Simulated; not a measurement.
# Formation energy and levels of the complex V_Al-H2 in AlAs (F-43m)

Charge states of V_Al-H2 in AlAs (F-43m), set against the band edges. Model: a cell of 64 host atoms with 1 Al taken out and 2 H put in.

Method: place-levels on PBE runs: charge-transition levels and formation energies with image-charge correction and potential alignment at the atomic sites.

## (1) The structure

The cell holds 65 atoms: 31 Al, 32 As and 2 H. Its edges and angles: a = 11.456 Å, b = 11.456 Å, c = 11.456 Å, α = 90.0°, β = 90.0°, γ = 90.0°. It derives from AlAs (space group F-43m). Nearest the centre at fractional (0.500, 0.500, 0.500): H64 at 0.94 Å, H65 at 0.94 Å, As46 at 2.48 Å, As8 at 2.48 Å, As53 at 2.48 Å, As31 at 2.48 Å, Al58 at 4.05 Å, Al57 at 4.05 Å.

Structure file:

```xyz
65
Lattice="11.4558 0.0000 0.0000 0.0000 0.0000 -11.4558 0.0000 11.4558 0.0000" Properties=species:S:1:pos:R:3 pbc="T T T"
Al    0.0000    0.0000    0.0000
Al    0.0000    2.8639   -2.8639
Al    2.8639    2.8639    0.0000
Al    2.8639    0.0000   -2.8639
As    1.4320    4.2959   -1.4320
As    1.4320    1.4320   -4.2959
As    4.2959    1.4320   -1.4320
As    4.2959    4.2959   -4.2959
Al    0.0000    5.7279    0.0000
Al    0.0000    8.5918   -2.8639
Al    2.8639    8.5918    0.0000
Al    2.8639    5.7279   -2.8639
As    1.4320   10.0238   -1.4320
As    1.4320    7.1599   -4.2959
As    4.2959    7.1599   -1.4320
As    4.2959   10.0238   -4.2959
Al    0.0000    0.0000   -5.7279
Al    0.0000    2.8639   -8.5918
Al    2.8639    2.8639   -5.7279
Al    2.8639    0.0000   -8.5918
As    1.4320    4.2959   -7.1599
As    1.4320    1.4320  -10.0238
As    4.2959    1.4320   -7.1599
As    4.2959    4.2959  -10.0238
Al    0.0000    5.7279   -5.7279
Al    0.0000    8.5918   -8.5918
Al    2.8639    8.5918   -5.7279
Al    2.8639    5.7279   -8.5918
As    1.4320   10.0238   -7.1599
As    1.4320    7.1599  -10.0238
As    4.2959    7.1599   -7.1599
As    4.2959   10.0238  -10.0238
Al    5.7279    0.0000    0.0000
Al    5.7279    2.8639   -2.8639
Al    8.5918    2.8639    0.0000
Al    8.5918    0.0000   -2.8639
As    7.1599    4.2959   -1.4320
As    7.1599    1.4320   -4.2959
As   10.0238    1.4320   -1.4320
As   10.0238    4.2959   -4.2959
Al    5.7279    5.7279    0.0000
Al    5.7279    8.5918   -2.8639
Al    8.5918    8.5918    0.0000
Al    8.5918    5.7279   -2.8639
As    7.1599   10.0238   -1.4320
As    7.1599    7.1599   -4.2959
As   10.0238    7.1599   -1.4320
As   10.0238   10.0238   -4.2959
Al    5.7279    0.0000   -5.7279
Al    5.7279    2.8639   -8.5918
Al    8.5918    2.8639   -5.7279
Al    8.5918    0.0000   -8.5918
As    7.1599    4.2959   -7.1599
As    7.1599    1.4320  -10.0238
As   10.0238    1.4320   -7.1599
As   10.0238    4.2959  -10.0238
Al    5.7279    8.5918   -8.5918
Al    8.5918    8.5918   -5.7279
Al    8.5918    5.7279   -8.5918
As    7.1599   10.0238   -7.1599
As    7.1599    7.1599  -10.0238
As   10.0238    7.1599   -7.1599
As   10.0238   10.0238  -10.0238
H     5.1876    5.1876   -5.1876
H     5.1876    6.2681   -6.2681
```

Screening for the image-charge correction: ε∞ = 9.50, ε0 = 11.56, from a response run on this crystal (DFPT, PBE) at that run's own cell.

The cell's shortest repeat is 11.5 Å.

## (2) Charge states

A transition level is the Fermi level at which two charge states cost the same, so each charge needs its own total energy, at its own relaxed structure.

Each atom starts 0.05 Å or so off its site in a random direction: a symmetric start keeps its symmetry, and would miss off-centre moves and Jahn–Teller distortions. Forces are taken at the zone centre alone. The cell holds 1 electron more than the neutral one, with a uniform background that keeps it neutral on the whole.

The sampling was tested on the host first: at the k-points planned (1x1x1 Gamma-centred) its energy lies 0.061 eV an atom from the dense-mesh value, so the final energies take a denser sampling.

One of the inputs; charge, spin and start change from state to state.

The input, qm1.relax_smeared/input.yaml:

```yaml
crystal:
  lattice:
    - [5.72788361, 0.0, 0.0]
    - [0.0, 0.0, -5.72788361]
    - [0.0, 5.72788361, 0.0]
  atoms:
    - { symbol: Al, position: [0.0, 0.0, 0.0] }
    - { symbol: Al, position: [0.0, 0.5, 0.5] }
    - { symbol: Al, position: [0.5, 0.0, 0.5] }
    - { symbol: Al, position: [0.5, 0.5, 0.0] }
    - { symbol: As, position: [0.25, 0.25, 0.75] }
    - { symbol: As, position: [0.25, 0.75, 0.25] }
    - { symbol: As, position: [0.75, 0.25, 0.25] }
    - { symbol: As, position: [0.75, 0.75, 0.75] }
  supercell: [2, 2, 2]
  defects:
    - { vacancy: 56 }
    - { interstitial: { symbol: H, position: [0.45284, 0.45284, 0.45284] } }
    - { interstitial: { symbol: H, position: [0.45284, 0.54716, 0.54716] } }
total_charge: -1
basis:
  ecutwfc: 420
  xc_grid: 2
hamiltonian:
  xc: pbe
kpoints:
  mp_grid: { grid: [1, 1, 1] }
scf:
  occupations: { method: fermi_dirac, width: 0.01 }
  max_iter: 60
output:
  forces: true
  charged_corrections:
    epsilon: 9.5
    static_epsilon: 11.56
    defect_position: [0.5, 0.5, 0.5]
relax:
  f_tol: 0.01
  max_steps: 80
  random_displacement: { amplitude: 0.05, seed: 6967 }
checkpoint:
  write: "../qm1.relax_smeared.run"
  compress: false
  write_wavefunctions: true
  write_every: 100000
```

The run is started by

```sh
dft run input.yaml --threads 4 --pin off --max-ram 7536MiB --backend cpu --events-out ev --progress --plain --runs-dir out
```

Defect states can disperse in a cell of this size, so the energy is taken again at a 2×2×2 shifted mesh, on the relaxed structure.

The run of this state that the levels use, under PBE:

The input, qm1.point/input.yaml:

```yaml
crystal:
  checkpoint: "../qm1.relax_smeared.run"
  host: checkpoint
total_charge: -1
basis:
  ecutwfc: 420
  xc_grid: 2
hamiltonian:
  xc: pbe
kpoints:
  mp_grid: { grid: [2, 2, 2], shift: [0.5, 0.5, 0.5] }
scf:
  occupations: { method: fermi_dirac, width: 0.01 }
  max_iter: 60
output:
  forces: true
  eigenvalues: true
  charged_corrections:
    epsilon: 9.5
    static_epsilon: 11.56
    defect_position: [0.5, 0.5, 0.5]
  eigenstates: { localisation: true }
  populations: true
  band_densities: [{ bands: [v1, v1] }, { bands: [c1, c1] }]
  write_density: true
  write_potential: true
  volumetric_format: npy
checkpoint:
  read: "../qm1.relax_smeared.run"
  write: "../qm1.point.run"
  compress: false
  write_wavefunctions: false
  write_every: 100000
```

Relaxations under PBE at the zone centre alone; times on 4 threads of Arm Neoverse N1, shared host:

```tsv
charge	moment (μB)	occupations	outcome	steps	largest displacement against the far atoms (Å)	time
−1	0	fermi-dirac	converged	7	0.30	2.2 min
0	1	fermi-dirac	converged	8	0.29	5.2 min
```

Single points under PBE at a 2×2×2 shifted mesh; times on 4 threads of Arm Neoverse N1, shared host:

```tsv
charge	moment (μB)	occupations	outcome	time
−1	0	fermi-dirac	converged	4.6 min
0	1	fermi-dirac	converged	10 min
```

Distances (Å) from the ideal centre to the nearest atoms after relaxation with PBE:

```tsv
charge	moment (μB)	1.	2.	3.	4.	5.	6.
−1	0	H 1.22	H 1.23	As 2.29	As 2.29	As 2.73	As 2.74
0	1	H 1.22	H 1.22	As 2.40	As 2.41	As 2.73	As 2.73
```

## (3) Levels against the band edges, PBE

A charged cell interacts with its images and the background, and its potential has another zero than the host's. place-levels removes the first by a point-charge model, screened by the static dielectric constant since the ions have relaxed around the charge, and the second by comparing potentials at atoms far from the defect.

The host is a run of the defect-free crystal in the same cutoffs, grids and k-points, so that basis and sampling errors cancel in part in the differences. The host is run in a cell of 8 atoms on a matching mesh. Its band edges are searched through the zone by a band path, so the gap is smaller than, or equal to, that on the mesh. Chemical potentials are energies per atom of Al (fcc) and H (H2 molecule), run with the same functional and cutoff.

The input, levels.point.yaml:

```yaml
host:
  run: host.point.run
states: [qm1.point.run, q0_M1.point.run]
geometry_from:
  qm1.point.run: qm1.relax_smeared.run
  q0_M1.point.run: q0_M1.relax_smeared.run
chemical_potentials:
  Al:
    energy: -537.508027
    dataset: <sha256 of the dataset>
  H:
    energy: -15.87217
    dataset: "<sha256 of the dataset>"
epsilon: 9.5
static_epsilon: 11.56
vertical:
  - { from: qm1.point.run, to: qm1.point_neutral.run }
```

The run is started by

```sh
dft place-levels levels.point.yaml -- --threads 4 --pin off --max-ram 7536MiB
```

Numbers of over 12 decimals in the logs are rounded to 6 here.

The log of the run:

```text
[... repeated set-up lines and file paths are left out, and long positions are rounded to six places ...]
(0/-1) 0.350 eV above the valence edge, 1.154 eV under the conduction edge
formation energy of charge 0: +2.825 eV with the Fermi level at the valence edge
formation energy of charge -1: +3.175 eV with the Fermi level at the valence edge
vertical -1 to 0: no energy, since no alignment is typed
  the change from vertical[0].from (qm1.point.run) to vertical[0].to (qm1.point_neutral.run): by its potential at epsilon 9.5 it stands at 0.653 0.500 0.500, with an rms radius of about 4.7 Å (2.0 3.0 3.0 Å across the planes of the cell's vectors); [...]
  edges by pbe, gap 1.504 eV; the host is sampled to repeats of 32.40 Å
  the defect's cells are sampled to repeats of 32.40 Å, like sampling
  charge 0: +0.005 eV for its dipole among its images, +0.000 omitted
  charge -1: -172112.7491 eV with its correction of +0.269 eV, at epsilon 11.56, aligned at sites: -0.0967 eV, mean over 35 atomic sites at or beyond 5.73 Å from the defect at [0.5000, 0.5000, 0.5000], with +0.000000 for the charge's moments and without [...]
  of states[1] (q0_M1.point.run): its displacements don't fall off away from the defect: farther atoms stand 0.011 Å off the host's places. [...]
  of states[0] (qm1.point.run): it parts from the run at its places by a charge that spreads by about 3 Å along one vector (2 Å or more is wide), by its potential at epsilon 9.5, taken for that of held ions (one typed too small widens it), where the cell does [...]
  of vertical[0].from (qm1.point.run): its displacements don't fall off away from the defect: farther atoms stand 0.019 Å off the host's places. [...]
  of vertical[0].to (qm1.point_neutral.run): its displacements don't fall off away from the defect: farther atoms stand 0.019 Å off the host's places. [...]
```

Elapsed: 0.34 s, on 4 threads of Arm Neoverse N1, shared host.

Levels between the charges placed, in eV above the valence top:

```tsv
	gap (eV)	(0/−1)
PBE	1.50	0.35
```

Corrections by state:

```tsv
charge	moment (μB)	image terms and alignment (eV)	band filling (eV)	ε used	over the lowest of its charge, as the program ranks them, band filling apart (eV)
0	1.0	0.005	-	-	0.000
−1	0.0	0.269	-	11.56	0.000
```

The charged structures listed were also run neutral, and place-levels reads from each pair, by the potential or the spins, how wide the charge is by which they differ; that can be the carrier of either run.

```tsv
charge	rms radius (Å)	spread where it is widest against the cell (Å)	wide from (Å)	reading
−1	4.7	3.02	1.98	wide
```

The neutral runs of these pairs need not share the spin of the lowest neutral state, and very wide values only mean spread over the cell.

From the program's caveats on the states, each cut to its opening words:

- charge 0 (1 μB): its displacements don't fall off away from the defect: farther atoms stand 0.011 Å off the host's places
- charge −1: it parts from the run at its places by a charge that spreads by about 3 Å along one vector (2 Å or more is wide), by its potential at epsilon 9.5, taken for [...]
- charge −1: its displacements don't fall off away from the defect: farther atoms stand 0.019 Å off the host's places

The host's formation energy from the elements is -0.485 eV per atom; it sets how far the chemical potentials can move.

Limit set by the element alone; other compounds of these elements are not counted. Chemical potentials from the elements' reference states: Al 0.00 eV, As -0.97 eV, H 0.00 eV. Formation energies (Al-rich), with the Fermi level at the valence top and at the conduction bottom (gap 1.50 eV):

```tsv
charge	at valence top (eV)	at conduction bottom (eV)	correction included (eV)
0	2.82	2.82	0.01
−1	3.17	1.67	0.27
```

Fermi level (eV), lowest formation energy (eV) and a bar from the least value:
```
     0.00       2.82 ##############################
     0.14       2.82 ##############################
     0.27       2.82 ##############################
     0.41       2.76 ############################
     0.55       2.63 #########################
     0.68       2.49 #####################
     0.82       2.35 ##################
     0.96       2.22 ##############
     1.09       2.08 ###########
     1.23       1.94 #######
     1.37       1.81 ####
     1.50       1.67
```

Limit set by the element alone; other compounds of these elements are not counted. Chemical potentials from the elements' reference states: As 0.00 eV, Al -0.97 eV, H 0.00 eV. Formation energy by charge state (As-rich; gap 1.50 eV):

```tsv
charge	at valence top (eV)	at conduction bottom (eV)	correction included (eV)
0	1.86	1.86	0.01
−1	2.20	0.70	0.27
```

(Fermi level (eV), lowest formation energy (eV)): (0.00, 1.86), (0.14, 1.86), (0.27, 1.86), (0.41, 1.80), (0.55, 1.66), (0.68, 1.52), (0.82, 1.38), (0.96, 1.25), (1.09, 1.11), (1.23, 0.97), (1.37, 0.84), (1.50, 0.70)

## (4) Summary of results

| Quantity | Value |
| --- | --- |
| gap of the host | 1.50 eV (PBE) |
| level (0/minus 1) | 0.35 eV above the valence top |
| lowest of the charges placed, just above the valence top (0.02 eV) | 0 |
| lowest of the charges placed, just below the conduction bottom (0.02 eV) | −1 |
| lowest formation energy at mid-gap of the charges run, Al-rich | 2.42 eV |
| lowest formation energy at mid-gap of the charges run, As-rich | 1.45 eV |

What this shows: Of the charges placed (−1 and 0), the lowest changes at 0.35 eV (0/−1) above the valence top, in a gap of 1.50 eV. Charges above 0 and below −1 were not placed, so these runs say nothing of levels that involve them. States placed: 0 at 1 μB; −1 at 0 μB. Other spin states or structures, where not listed, weren't placed. H is taken at its element; compounds, which aren't counted here, bound the chemical potentials and would shift these formation energies. Keep in mind: PBE makes the gap too small and tends to spread out bound carriers; force components of up to 0.11 eV/Å remain in a run at the final settings.

[Logs are printed without paths, hosts, clocks, repeated set-up lines and the standing remarks that a program may print on its own settings, such as how far it seeks lower states.]

[Hosts, paths, dates, database ids (printed as entryN), source tags and the programs' standing remarks are cut or masked in the printed files.]

[Where a table of states has a column of steps, it counts the stored structures, which are thinned; the runs took as many ionic steps or more.]

[A defect's name tells the site on which it was built; relaxed atoms can leave that site.]

[For some hosts the program warned that the k-mesh of the response run may be too coarse for force constants and the static dielectric constant; such warnings are not shown here.]
